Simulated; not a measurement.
**Magnetic state of SrMn2As2 from several starts**

Does SrMn2As2 prefer parallel or opposed moments?

Program: an electronic-structure code. Level of theory: PBEsol; plane-wave spin-polarised DFT, collinear, default PAW files, self-consistent single point. Results are calculated unless marked as measured.

**What experiment says.**

“Collinear antiferromagnetism in trigonal SrMn2As2 revealed by single-crystal neutron diffraction” (2016, arxiv:1605.02004) reports for SrMn2As2, trigonal, corrugated honeycomb Mn layers, by single-crystal neutron diffraction (Sn-flux-grown single crystal, equal domain populations assumed, 5 K): moment (ordered moment per Mn, in the ab plane) 3.6 ± 0.2 μB [depends on averaging over magnetic domains with moments taken along high-symmetry …].

Most raw output is cut from this account.

### 1. Starting point

The structure is trigonal, space group P-3m1 (No. 164). Conventional cell: a = 4.076 Å, b = 4.076 Å, c = 7.351 Å, α = 90.00°, β = 90.00°, γ = 120.00°. Nearest to Sr lie 6 As at 3.14 Å. Nearest to Mn lie 4 As at 2.43 to 2.48 Å. Nearest to As lie 4 Mn at 2.43 to 2.48 Å and 3 Sr at 3.14 Å. Farther neighbours are not listed.

### 2. Order 1, typed as ferro ++

The first start has every moment pointing the same way.

File input.yaml:

```yaml
crystal:
  lattice:
    - [4.0763099881, 0.0, 0.0]
    - [-2.0381549941, 3.5301880034, 0.0]
    - [0.0, 0.0, 7.351467]
  atoms:
    - { symbol: Sr, position: [0.0, 0.0, 0.0] }
    - { symbol: Mn, position: [0.66666667, 0.33333333, 0.387683], spin: 3.5 }
    - { symbol: Mn, position: [0.33333333, 0.66666667, 0.612317], spin: 3.5 }
    - { symbol: As, position: [0.66666667, 0.33333333, 0.717957] }
    - { symbol: As, position: [0.33333333, 0.66666667, 0.282043] }
magnetization:
  spin_polarized: true
kpoints:
  mp_grid: { grid: [12, 12, 6] }
hamiltonian:
  xc: pbesol
scf:
  occupations: { method: fermi_dirac, width: 0.1 }
  lower_state_search: "off"
checkpoint:
  write: ground.run
  compress: false
  write_wavefunctions: false
  write_every: 100000
output:
  write_density: true
  write_potential: true
  elf: true
  volumetric_format: npy
```

On the command line:

```console
> dft run input.yaml --threads 4 --pin off --max-ram 15360MiB --backend cpu --events-out ev --progress --plain --runs-dir out
```

Elapsed: 21 s, on 4 threads of Arm Neoverse V2, shared host; peak memory 0.9 GiB.

Site moment by atom:

```
atom  site moment (μB)
 Sr1              0.01
 Mn2              2.73
 Mn3              2.73
 As4             -0.09
 As5             -0.09
```

The run ends ferromagnetic, with moments up to 2.73 μB.

Spin density in the ac plane at fractional y = 0.333, with atoms of Mn and As within 0.2 Å of it.

Ten even steps from '_' (0.0 e/Å³) to '@' (5.0 e/Å³), each cell a mean:
```
____________________________
____________________________
____________________________
____________________________
____________________________
____________________________
____________________________
____________________________
____________________________
____________________________
____________________________
____________________________
________________......______
______________..==##++..____
______________..++@@##::____
________________::==--..____
__________________....______
____________________________
____________________________
____________________________
____________________________
____________________________
____________________________
____________________________
```
Columns run along a (4.1 Å), rows up along c (7.4 Å). Atoms in or near the plane, at fractional coordinates: Mn at (0.67, 0.39), As at (0.67, 0.72).

Valence density in the ac plane at fractional y = 0.333, with atoms of Mn and As within 0.2 Å of it. It is the smooth field of the valence electrons, not physical close to the nuclei.

Ten steps, logarithmic in the rise over the least value, from '0' (0 e/Å³) to '9' (29 e/Å³), each cell a mean:
```
00000000000000
00000000000000
00000000111100
00000011222110
00000012455311
00000124788521
10000124899621
10000124787521
00000112454311
00000011222111
00000011111110
00000011222110
00000012565310
00000024788621
00000125898621
11111124787521
11111112454311
11111001111110
00110000000000
00000000000000
00000000000000
00000000000000
00000000000000
00100000000000
```
Columns run along a (4.1 Å), rows up along c (7.4 Å). Atoms in or near the plane, at fractional coordinates: Mn at (0.67, 0.39), As at (0.67, 0.72).

ELF in the ac plane at fractional y = 0.333, with atoms of Mn and As within 0.2 Å of it. It is the smooth field of the valence electrons, not physical close to the nuclei.

Ten even steps from '0' (0.05) to '9' (0.88), each cell a mean:
```
01220001343200
00110014676520
00000157888753
21002477777875
52124677656777
53225776322577
53224675121477
42113676322566
31012566555666
21001366666664
21011344444443
22112221111122
22222212454311
23443114898511
34554214899621
46665313787512
66666422344213
66666531111124
66666542111235
44444433222234
11111122222221
00000001111100
01110000010000
02321000111000
```
Columns run along a (4.1 Å), rows up along c (7.4 Å). Atoms in or near the plane, at fractional coordinates: Mn at (0.67, 0.39), As at (0.67, 0.72).

### 3. Start 2: antiferro +−

Now an order with opposed moments, at the same cutoff and smearing.

input.yaml, the sections that differ from step 2:

```yaml
crystal:
  lattice:
    - [4.0763099881, 0.0, 0.0]
    - [-2.0381549941, 3.5301880034, 0.0]
    - [0.0, 0.0, 7.351467]
  atoms:
    - { symbol: Sr, position: [0.0, 0.0, 0.0] }
    - { symbol: Mn, position: [0.66666667, 0.33333333, 0.387683], spin: 3.5 }
    - { symbol: Mn, position: [0.33333333, 0.66666667, 0.612317], spin: -3.5 }
    - { symbol: As, position: [0.66666667, 0.33333333, 0.717957] }
    - { symbol: As, position: [0.33333333, 0.66666667, 0.282043] }
# magnetization, kpoints, hamiltonian, scf, checkpoint: as in step 2
# output: removed
```

The job ended after 25 s (4 threads; peak memory 0.9 GiB; 97 s of CPU time).

Site moment by atom:

```
atom  site moment (μB)
 Sr1              0.00
 Mn2              3.26
 Mn3             -3.26
 As4              0.02
 As5             -0.02
```

The run ends antiferromagnetic, with moments up to 3.26 μB, 97.1 meV an atom below the first run in free energy.

### 4. Start 3: antiferro q=(0,0,1/2) +−−+

Wavevectors q are in fractions of the reciprocal vectors of the first cell as typed.

The cell is doubled to 10 atoms to hold this order.

input.yaml, the sections that differ from step 3:

```yaml
crystal:
  lattice:
    - [4.0763099881, 0.0, 0.0]
    - [-2.0381549941, 3.5301880034, 0.0]
    - [0.0, 0.0, 14.702934]
  atoms:
    - { symbol: Sr, position: [0.0, 0.0, 0.0] }
    - { symbol: Sr, position: [0.0, 0.0, 0.5] }
    - { symbol: Mn, position: [0.66666667, 0.33333333, 0.1938415], spin: 3.5 }
    - { symbol: Mn, position: [0.66666667, 0.33333333, 0.6938415], spin: -3.5 }
    - { symbol: Mn, position: [0.33333333, 0.66666667, 0.3061585], spin: -3.5 }
    - { symbol: Mn, position: [0.33333333, 0.66666667, 0.8061585], spin: 3.5 }
    - { symbol: As, position: [0.66666667, 0.33333333, 0.3589785] }
    - { symbol: As, position: [0.66666667, 0.33333333, 0.8589785] }
    - { symbol: As, position: [0.33333333, 0.66666667, 0.1410215] }
    - { symbol: As, position: [0.33333333, 0.66666667, 0.6410215] }
kpoints:
  mp_grid: { grid: [12, 12, 3] }
# magnetization, hamiltonian, scf, checkpoint: as in step 3
```

Elapsed: 14 s, on 4 threads; peak memory 1.5 GiB.

Site moment by atom:

```
atom  site moment (μB)
 Sr1              0.00
 Sr2              0.00
 Mn3              3.27
 Mn4             -3.27
 Mn5             -3.27
 Mn6              3.27
 As7              0.02
 As8             -0.02
 As9             -0.02
As10              0.02
```

The run ends antiferromagnetic, with moments up to 3.27 μB, 93.3 meV an atom below the first run in free energy.

### 5. Start 4: antiferro q=(0,1/2,1/2) +−−+

A self-consistent run from these starting moments shows which magnetic state they lead to.

This order needs a doubled cell of 10 atoms.

This run holds the same structure in another cell (b 4.076 → 8.153 Å, c 14.703 → 8.406 Å, α 90.0 → 61.0°, β 90.0 → 104.0°).

input.yaml, the sections that differ from step 4:

```yaml
crystal:
  lattice:
    - [4.0763099881, 0.0, 0.0]
    - [-4.0763099882, 7.0603760068, 0.0]
    - [-2.0381549941, 3.5301880034, 7.351467]
  atoms:
    - { symbol: Sr, position: [0.0, 0.0, 0.0] }
    - { symbol: Sr, position: [0.0, 0.5, 0.0] }
    - { symbol: Mn, position: [0.66666667, 0.972825165, 0.387683], spin: 3.5 }
    - { symbol: Mn, position: [0.66666667, 0.472825165, 0.387683], spin: -3.5 }
    - { symbol: Mn, position: [0.33333333, 0.027174835, 0.612317], spin: -3.5 }
    - { symbol: Mn, position: [0.33333333, 0.527174835, 0.612317], spin: 3.5 }
    - { symbol: As, position: [0.66666667, 0.807688165, 0.717957] }
    - { symbol: As, position: [0.66666667, 0.307688165, 0.717957] }
    - { symbol: As, position: [0.33333333, 0.192311835, 0.282043] }
    - { symbol: As, position: [0.33333333, 0.692311835, 0.282043] }
kpoints:
  mp_grid: { grid: [12, 12, 12] }
# magnetization, hamiltonian, scf, checkpoint: as in step 4
```

Run time: 2.4 min. Hardware: 4 threads; peak memory 8.1 GiB.

The run ends antiferromagnetic, with moments up to 3.31 μB, 65.8 meV an atom below the first run in free energy.

### 6. Start 5: antiferro q=(0,0,1/2) +−+−

This order needs a doubled cell of 10 atoms.

input.yaml, the sections that differ from step 5:

```yaml
crystal:
  lattice:
    - [4.0763099881, 0.0, 0.0]
    - [-2.0381549941, 3.5301880034, 0.0]
    - [0.0, 0.0, 14.702934]
  atoms:
    - { symbol: Sr, position: [0.0, 0.0, 0.0] }
    - { symbol: Sr, position: [0.0, 0.0, 0.5] }
    - { symbol: Mn, position: [0.66666667, 0.33333333, 0.1938415], spin: 3.5 }
    - { symbol: Mn, position: [0.66666667, 0.33333333, 0.6938415], spin: -3.5 }
    - { symbol: Mn, position: [0.33333333, 0.66666667, 0.3061585], spin: 3.5 }
    - { symbol: Mn, position: [0.33333333, 0.66666667, 0.8061585], spin: -3.5 }
    - { symbol: As, position: [0.66666667, 0.33333333, 0.3589785] }
    - { symbol: As, position: [0.66666667, 0.33333333, 0.8589785] }
    - { symbol: As, position: [0.33333333, 0.66666667, 0.1410215] }
    - { symbol: As, position: [0.33333333, 0.66666667, 0.6410215] }
kpoints:
  mp_grid: { grid: [12, 12, 3] }
# magnetization, hamiltonian, scf, checkpoint: as in step 5
```

Wall time 19 s (4 threads); peak memory 1.5 GiB.

The run ends antiferromagnetic, with moments up to 2.76 μB, 8.83 meV an atom below the first run in free energy.

### 7. Run 6 (antiferro q=(0,1/2,1/2) +−+−)

This order needs a doubled cell of 10 atoms.

input.yaml, the sections that differ from step 6:

```yaml
crystal:
  lattice:
    - [4.0763099881, 0.0, 0.0]
    - [-4.0763099882, 7.0603760068, 0.0]
    - [-2.0381549941, 3.5301880034, 7.351467]
  atoms:
    - { symbol: Sr, position: [0.0, 0.0, 0.0] }
    - { symbol: Sr, position: [0.0, 0.5, 0.0] }
    - { symbol: Mn, position: [0.66666667, 0.972825165, 0.387683], spin: 3.5 }
    - { symbol: Mn, position: [0.66666667, 0.472825165, 0.387683], spin: -3.5 }
    - { symbol: Mn, position: [0.33333333, 0.027174835, 0.612317], spin: 3.5 }
    - { symbol: Mn, position: [0.33333333, 0.527174835, 0.612317], spin: -3.5 }
    - { symbol: As, position: [0.66666667, 0.807688165, 0.717957] }
    - { symbol: As, position: [0.66666667, 0.307688165, 0.717957] }
    - { symbol: As, position: [0.33333333, 0.192311835, 0.282043] }
    - { symbol: As, position: [0.33333333, 0.692311835, 0.282043] }
kpoints:
  mp_grid: { grid: [12, 12, 12] }
# magnetization, hamiltonian, scf, checkpoint: as in step 6
```

It took 2.5 min on 4 threads; peak memory 8.2 GiB.

The run ends antiferromagnetic, with moments up to 3.13 μB, 31.3 meV an atom below the first run in free energy.

### 8. Energies of the orders

Lowest of the starts tried; no proof of the ground state. Ranking, by row:

```
                 typed order        final state  order kept  energy over the lowest (meV an atom)  energy (meV a magnetic atom)  largest moment (μB)  net moment (μB a cell)  atoms
                antiferro +-  antiferromagnetic         yes                                     0                             0                3.262                       0      5
  antiferro q=(0,0,1/2) +--+  antiferromagnetic         yes                                 3.789                         9.471                 3.27                       0     10
antiferro q=(0,1/2,1/2) +--+  antiferromagnetic         yes                                 31.34                         78.36                3.305                       0     10
antiferro q=(0,1/2,1/2) +-+-  antiferromagnetic         yes                                 65.82                         164.6                3.134                       0     10
  antiferro q=(0,0,1/2) +-+-  antiferromagnetic         yes                                  88.3                         220.8                2.759                       0     10
                    ferro ++      ferromagnetic         yes                                 97.14                         242.8                2.729                   5.774      5
```

### 9. Summary of results

| Quantity | Value |
| --- | --- |
| lowest state found | antiferromagnetic (typed antiferro +−) |
| largest site moment in that state | 3.26 μB |
| net moment a cell in that state | 0 μB |
| next state | antiferromagnetic, 9.47 meV a magnetic atom higher |

In words: Of the runs that finished, the antiferromagnetic state from the start «antiferro +−» lies lowest, with moments up to 3.26 μB, 9.5 meV a magnetic atom below the next, another antiferromagnetic state. The moment on Mn2 and its copies runs from 2.73 to 3.31 μB over the orders, so it hangs on the order, and a model of rigid spins is rough.

What this leaves open: The k meshes of the cells are not all equivalent, which blurs small differences. Only free energies at a smearing of 0.1 eV are compared; with states at the Fermi level the differences shift at zero width. Only 6 distinct collinear end states were compared; further patterns, canted and longer-period orders are not in the ranking. Computed site moments are spin alone, inside a sphere; measured ones hold the orbital part as well. The cell is a computed entry of a database, at its computed volume; whether it is the phase that this substance takes at low temperature was not checked, so the results belong to this structure alone. The program's own search for lower states was off in the run that this rests on.

Calculation against experiment:

| quantity | measured | PBEsol |
| --- | --- | --- |
| moment (Mn) (μB) | 3.6 | 3.26 (-9.4 %) |

Measured values from arxiv:1605.02004 (2016).

**Verdict.** The moment is off by -9.4 %. No cell relaxation is part of this session.

[Logs and program files are shortened in this print: banners, set-up blocks, solver, clock and traceback lines can be left out without a mark of their own.]

[Logs are printed without paths, hosts, clocks, repeated set-up lines and the standing remarks that a program may print on its own settings, such as how far it seeks lower states.]

[Hosts, paths, dates, database ids (printed as entryN), source tags and the programs' standing remarks are cut or masked in the printed files.]

[Where a cell is said to come from a database of computed structures, the database is the Materials Project.]
